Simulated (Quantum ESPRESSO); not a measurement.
# CaF2 (Fm-3m): phonons against volume

Aim: how the vibrations of CaF2 shift with volume, and the expansion that follows.

Experimental results on record:
- heat capacity C_P per formula unit 68.7 J/mol/K near room temperature (given in “High-Throughput Prediction of Finite-Temperature Properties using the Quasi-Harmonic Approximation”, 2016, arXiv:1603.06924)

Calculated with Quantum ESPRESSO 7.5; DFT PBE+D3(BJ), scalar-relativistic, plane waves, GBRV ultrasoft pseudopotentials.

### Step 1. Starting point

Symmetry: Fm-3m, No. 225, cubic system. Conventional cell: a = 5.462 Å, b = 5.462 Å, c = 5.462 Å, α = 90.00°, β = 90.00°, γ = 90.00°. Ca has 8 F at 2.37 Å nearest. Nearest to F lie 4 Ca at 2.37 Å. Farther neighbours and most contacts between anions are not listed.

Coordinates:

```cif
data_structure
_symmetry_space_group_name_H-M 'Fm-3m'
_symmetry_Int_Tables_number 225
_cell_length_a 5.4620
_cell_length_b 5.4620
_cell_length_c 5.4620
_cell_angle_alpha 90.000
_cell_angle_beta 90.000
_cell_angle_gamma 90.000
_cell_volume 162.95
loop_
_atom_site_label
_atom_site_type_symbol
_atom_site_symmetry_multiplicity
_atom_site_Wyckoff_symbol
_atom_site_fract_x
_atom_site_fract_y
_atom_site_fract_z
_atom_site_occupancy
Ca1 Ca 4 a 0.00000 0.00000 0.00000 1
F1 F 8 c 0.25000 0.75000 0.75000 1
```

### Step 2. Probe on a coarse mesh

Before spending time, one coarse run tells the gap and the pressure of the starting cell.

Input file probe.in:

```
&control
   calculation = 'scf'
   prefix = 'x'
   outdir = './tmp'
   pseudo_dir = './pseudo'
   tprnfor = .true.
   tstress = .true.
   verbosity = 'high'
/
&system
   ibrav = 0
   nat = 3
   ntyp = 2
   ecutwfc = 45.0
   ecutrho = 270.0
   occupations = 'smearing'
   smearing = 'gaussian'
   degauss = 0.01
   vdw_corr = 'grimme-d3'
   dftd3_version = 4
   dftd3_threebody = .false.
/
&electrons
   conv_thr = 1.0d-07
   mixing_beta = 0.7
   electron_maxstep = 100
/
ATOMIC_SPECIES
 Ca     40.0780  Ca.upf
 F      18.9984  F.upf
CELL_PARAMETERS angstrom
     0.000000000    2.731000000    2.731000000
     2.731000000    0.000000000    2.731000000
     2.731000000    2.731000000    0.000000000
ATOMIC_POSITIONS crystal
 Ca     0.000000000   0.000000000   0.000000000
 F      0.250000000   0.250000000   0.250000000
 F      0.750000000   0.750000000   0.750000000
K_POINTS automatic
 6 6 6 0 0 0
```

On the command line:

```
OMP_NUM_THREADS=1 mpirun -n 8 pw.x -nk 8 -in probe.in > probe.out
```

The log of the run:

```text
Program PWSCF v.7.5

     This program is part of the open-source Quantum ESPRESSO suite
     for quantum simulation of materials; please cite
         "P. Giannozzi et al., J. Phys.:Condens. Matter 21 395502 (2009);
         "P. Giannozzi et al., J. Phys.:Condens. Matter 29 465901 (2017);
         "P. Giannozzi et al., J. Chem. Phys. 152 154105 (2020);
     in publications or presentations arising from this work. More details at

     Message from routine setup:
     using ibrav=0 with symmetry is DISCOURAGED, use correct ibrav instead

     G-vector sticks info
     --------------------
     sticks:   dense  smooth     PW     G-vecs:    dense   smooth      PW
     Sum        1003     661    199                20539    11191    1917

     Using Slab Decomposition

     bravais-lattice index     =            0
     lattice parameter (alat)  =       7.2985  a.u.
     unit-cell volume          =     274.9107 (a.u.)^3
     number of atoms/cell      =            3
     number of atomic types    =            2
     number of electrons       =        24.00
     number of Kohn-Sham states=           16
     kinetic-energy cutoff     =      45.0000  Ry
     charge density cutoff     =     270.0000  Ry
     scf convergence threshold =      1.0E-07
     mixing beta               =       0.7000
     number of iterations used =            8  plain     mixing
     Exchange-correlation=  SLA  PW   PBX  PBC
                           (   1   4   3   4   0   0   0)

     celldm(1)=   7.298533  celldm(2)=   0.000000  celldm(3)=   0.000000
     celldm(4)=   0.000000  celldm(5)=   0.000000  celldm(6)=   0.000000

     crystal axes: (cart. coord. in units of alat)
               a(1) = (   0.000000   0.707107   0.707107 )
               a(2) = (   0.707107   0.000000   0.707107 )
               a(3) = (   0.707107   0.707107   0.000000 )

     reciprocal axes: (cart. coord. in units 2 pi/alat)
               b(1) = ( -0.707107  0.707107  0.707107 )
               b(2) = (  0.707107 -0.707107  0.707107 )
               b(3) = (  0.707107  0.707107 -0.707107 )

     PseudoPot. # 1 for Ca read from file:
     ./pseudo/Ca.upf
     Pseudo is Ultrasoft + core correction, Zval = 10.0
     Using radial grid of  845 points,  6 beta functions with:
                l(1) =   0
                l(2) =   0
                l(3) =   1
                l(4) =   1
                l(5) =   2
                l(6) =   2
     Q(r) pseudized with  8 coefficients,  rinner =    1.500   1.500   1.500
                                                       1.500   1.500

     PseudoPot. # 2 for F  read from file:
     ./pseudo/F.upf
     Pseudo is Ultrasoft, Zval =  7.0
     Using radial grid of  799 points,  4 beta functions with:
                l(1) =   0
                l(2) =   0
                l(3) =   1
                l(4) =   1
     Q(r) pseudized with  8 coefficients,  rinner =    0.950   0.950   0.950

     atomic species   valence    mass     pseudopotential
     Ca               10.00    40.07800     Ca( 1.00)
     F                 7.00    18.99840     F ( 1.00)

     48 Sym. Ops., with inversion, found

                                    s                        frac. trans.

      isym =  1     identity

 cryst.   s( 1) = (     1          0          0      )
                  (     0          1          0      )
                  (     0          0          1      )

 cart.    s( 1) = (  1.0000000 -0.0000000  0.0000000 )
                  ( -0.0000000  1.0000000  0.0000000 )
                  ( -0.0000000  0.0000000  1.0000000 )

      isym =  2     180 deg rotation - cart. axis [0,0,1]

 cryst.   s( 2) = (     0          1         -1      )
                  (     1          0         -1      )
                  (     0          0         -1      )

 cart.    s( 2) = ( -1.0000000  0.0000000  0.0000000 )
                  (  0.0000000 -1.0000000  0.0000000 )
                  (  0.0000000 -0.0000000  1.0000000 )

      isym =  3     180 deg rotation - cart. axis [0,1,0]

 cryst.   s( 3) = (     0         -1          1      )
                  (     0         -1          0      )
                  (     1         -1          0      )

 cart.    s( 3) = ( -1.0000000 -0.0000000 -0.0000000 )
                  (  0.0000000  1.0000000 -0.0000000 )
                  (  0.0000000  0.0000000 -1.0000000 )

      isym =  4     180 deg rotation - cart. axis [1,0,0]

 cryst.   s( 4) = (    -1          0          0      )
                  (    -1          0          1      )
                  (    -1          1          0      )

 cart.    s( 4) = (  1.0000000  0.0000000 -0.0000000 )
                  ( -0.0000000 -1.0000000 -0.0000000 )
                  ( -0.0000000 -0.0000000 -1.0000000 )

      isym =  5     180 deg rotation - cart. axis [1,1,0]

 cryst.   s( 5) = (    -1          0          1      )
[...]
cart.    s( 5) = ( -0.0000000  1.0000000 -0.0000000 )
[...]
isym =  6     180 deg rotation - cart. axis [1,-1,0]

 cryst.   s( 6) = (     0         -1          0      )
[...]
cart.    s( 6) = (  0.0000000 -1.0000000 -0.0000000 )
[...]
isym =  7      90 deg rotation - cart. axis [0,0,-1]

 cryst.   s( 7) = (     0          1          0      )
[...]
cart.    s( 7) = (  0.0000000  1.0000000  0.0000000 )
[...]
isym =  8      90 deg rotation - cart. axis [0,0,1]

 cryst.   s( 8) = (     1          0         -1      )
[...]
cart.    s( 8) = ( -0.0000000 -1.0000000  0.0000000 )
[...]
isym =  9     180 deg rotation - cart. axis [1,0,1]

 cryst.   s( 9) = (    -1          1          0      )
[...]
cart.    s( 9) = (  0.0000000  0.0000000  1.0000000 )
[...]
isym = 10     180 deg rotation - cart. axis [-1,0,1]

 cryst.   s(10) = (     0          0         -1      )
[...]
cart.    s(10) = ( -0.0000000  0.0000000 -1.0000000 )
[...]
isym = 11      90 deg rotation - cart. axis [0,1,0]

 cryst.   s(11) = (     0          0          1      )
[...]
cart.    s(11) = ( -0.0000000 -0.0000000  1.0000000 )
[...]
isym = 12      90 deg rotation - cart. axis [0,-1,0]

 cryst.   s(12) = (     1         -1          0      )
[...]
cart.    s(12) = (  0.0000000 -0.0000000 -1.0000000 )
[...]
isym = 13     180 deg rotation - cart. axis [0,1,1]

[...]
occupation numbers
     1.0000   1.0000   1.0000   1.0000   1.0000   1.0000   1.0000   1.0000
     1.0000   1.0000   1.0000   1.0000   0.0000   0.0000   0.0000   0.0000

          k = 0.2357 0.0000-0.0000 (  1391 PWs)   bands (ev):

[...]
occupation numbers
[...]
k = 0.3536 0.1179-0.1179 (  1400 PWs)   bands (ev):

[...]
occupation numbers
[...]
k =-0.2357-0.4714 0.4714 (  1411 PWs)   bands (ev):

[...]
occupation numbers
[...]
k =-0.1179-0.3536 0.3536 (  1407 PWs)   bands (ev):

[...]
occupation numbers
[...]
k = 0.0000-0.2357 0.2357 (  1380 PWs)   bands (ev):

[...]
occupation numbers
[...]
k = 0.4714 0.0000-0.0000 (  1379 PWs)   bands (ev):

[...]
occupation numbers
[...]
k =-0.1179-0.5893 0.5893 (  1402 PWs)   bands (ev):

[...]
occupation numbers
[...]
k =-0.0000-0.4714 0.4714 (  1420 PWs)   bands (ev):

[...]
occupation numbers
[...]
k =-0.7071 0.0000 0.0000 (  1388 PWs)   bands (ev):

[...]
occupation numbers
[...]
k =-0.2357-0.4714 0.7071 (  1392 PWs)   bands (ev):

[...]
occupation numbers
[...]
k =-0.1179-0.3536 0.5893 (  1404 PWs)   bands (ev):

   -32.6344 -16.5809 -16.4688 -13.6933 -13.3614 -13.2390   1.2821   1.3144
     2.2082   2.3692   3.0338   3.0860  11.9293  13.0167  13.2689  13.4933

     occupation numbers
     1.0000   1.0000   1.0000   1.0000   1.0000   1.0000   1.0000   1.0000
     1.0000   1.0000   1.0000   1.0000   0.0000   0.0000   0.0000   0.0000

          k =-0.7071 0.2357 0.0000 (  1404 PWs)   bands (ev):

   -32.6317 -16.7269 -16.3367 -13.7147 -13.4745 -13.0993   0.9162   1.4520
     2.0176   2.6587   3.0659   3.3083  11.7214  13.0650  13.2160  13.6392

     occupation numbers
     1.0000   1.0000   1.0000   1.0000   1.0000   1.0000   1.0000   1.0000
     1.0000   1.0000   1.0000   1.0000   0.0000   0.0000   0.0000   0.0000

     the Fermi energy is     9.7049 ev

!    total energy              =    -172.74380469 Ry
     estimated scf accuracy    <       0.00000002 Ry
     smearing contrib. (-TS)   =      -0.00000000 Ry
     internal energy E=F+TS    =    -172.74380469 Ry

     The total energy is F=E-TS. E is the sum of the following terms:
     one-electron contribution =     -68.27625085 Ry
     hartree contribution      =      46.48544184 Ry
     xc contribution           =     -30.86650096 Ry
     ewald contribution        =    -120.05197736 Ry
     DFT-D3 Dispersion         =      -0.03451737 Ry

     convergence has been achieved in   7 iterations

     Forces acting on atoms (cartesian axes, Ry/au):

     atom    1 type  1   force =     0.00000000    0.00000000    0.00000000
     atom    2 type  2   force =     0.00000000    0.00000000    0.00000000
     atom    3 type  2   force =     0.00000000    0.00000000    0.00000000
     The non-local contrib.  to forces
     atom    1 type  1   force =     0.00000000   -0.00000000   -0.00000000
     atom    2 type  2   force =    -0.00000000   -0.00000000    0.00000000
     atom    3 type  2   force =     0.00000000    0.00000000   -0.00000000
     The ionic contribution  to forces
     atom    1 type  1   force =     0.00000000    0.00000000    0.00000000
     atom    2 type  2   force =     0.00000000    0.00000000    0.00000000
     atom    3 type  2   force =    -0.00000000    0.00000000    0.00000000
     The local contribution  to forces
     atom    1 type  1   force =    -0.00000000    0.00000000    0.00000000
     atom    2 type  2   force =    -0.00000000   -0.00000000   -0.00000000
     atom    3 type  2   force =    -0.00000000   -0.00000000   -0.00000000
     The core correction contribution to forces
     atom    1 type  1   force =    -0.00000000   -0.00000000    0.00000000
     atom    2 type  2   force =     0.00000000    0.00000000    0.00000000
     atom    3 type  2   force =     0.00000000    0.00000000    0.00000000
     The Hubbard contrib.    to forces
     atom    1 type  1   force =     0.00000000    0.00000000    0.00000000
     atom    2 type  2   force =     0.00000000    0.00000000    0.00000000
     atom    3 type  2   force =     0.00000000    0.00000000    0.00000000
     The SCF correction term to forces
     atom    1 type  1   force =    -0.00000000   -0.00000000    0.00000000
     atom    2 type  2   force =     0.00000000   -0.00000000    0.00000000
     atom    3 type  2   force =    -0.00000000    0.00000000   -0.00000000

     DFT-D3 dispersion contribution to forces:
     atom    1 type  1   force =    -0.00000000   -0.00000000   -0.00000000
     atom    2 type  2   force =    -0.00000000    0.00000000    0.00000000
     atom    3 type  2   force =     0.00000000   -0.00000000   -0.00000000

     Total force =     0.000000     Total SCF correction =     0.000000

     DFT-D3 dispersion Force =     0.000000

     Computing stress (Cartesian axis) and pressure

          total   stress  (Ry/bohr**3)                   (kbar)     P=        2.00
   0.00001359   0.00000000   0.00000000            2.00        0.00        0.00
   0.00000000   0.00001359   0.00000000            0.00        2.00        0.00
   0.00000000   0.00000000   0.00001359            0.00        0.00        2.00

     kinetic stress (kbar)  20237.08      0.00      0.00
                                0.00  20237.08      0.00
                                0.00      0.00  20237.08

     local   stress (kbar)  -5462.80     -0.00      0.00
                               -0.00  -5462.80     -0.00
                                0.00     -0.00  -5462.80

     nonloc. stress (kbar)   3546.50     -0.00     -0.00
                               -0.00   3546.50      0.00
                               -0.00      0.00   3546.50

     hartree stress (kbar)   8291.47     -0.00      0.00
                               -0.00   8291.47      0.00
                                0.00      0.00   8291.47

     exc-cor stress (kbar)  -4268.99     -0.00      0.00
                               -0.00  -4268.99     -0.00
                                0.00     -0.00  -4268.99

     corecor stress (kbar)   -909.26     -0.00      0.00
                               -0.00   -909.26      0.00
                                0.00      0.00   -909.26

     ewald   stress (kbar) -21413.32      0.00     -0.00
                                0.00 -21413.32      0.00
                               -0.00      0.00 -21413.32

     hubbard stress (kbar)      0.00      0.00      0.00
                                0.00      0.00      0.00
                                0.00      0.00      0.00

     DFT-D   stress (kbar)    -18.68      0.00      0.00
[...]
XDM     stress (kbar)      0.00      0.00      0.00
[...]
dft-nl  stress (kbar)      0.00      0.00      0.00
                                0.00      0.00      0.00
                                0.00      0.00      0.00

     TS-vdW  stress (kbar)      0.00      0.00      0.00
                                0.00      0.00      0.00
                                0.00      0.00      0.00

     MDB     stress (kbar)      0.00      0.00      0.00
                                0.00      0.00      0.00
                                0.00      0.00      0.00

     3D-RISM stress (kbar)      0.00      0.00      0.00
                                0.00      0.00      0.00
                                0.00      0.00      0.00

     Writing all to output data dir ./tmp/x.save/ :
     XML data file, charge density, pseudopotentials, collected wavefunctions

   JOB DONE.
```

Elapsed: 1.7 s, on 8 MPI ranks of Arm Neoverse V2, shared host; 12 s of CPU time.

Numbers from this step:

```
volume per atom   : 13.58 Å³
pressure          : 0.2000 GPa
gap on the k-mesh : 7.290 eV
```

The start is under 0.20 GPa at this level and looks like an insulator or semiconductor on this mesh.

(Part 1 of 8 ends here.)

[Logs are printed without paths, hosts, clocks, repeated set-up lines and the standing remarks that a program may print on its own settings, such as how far it seeks lower states.]

[Hosts, paths, dates, database ids (printed as entryN), source tags and the programs' standing remarks are cut or masked in the printed files.]

[A step with changed settings may run another functional than the one named; its input shows which.]

[Of the runs on displaced cells, only some may be shown.]
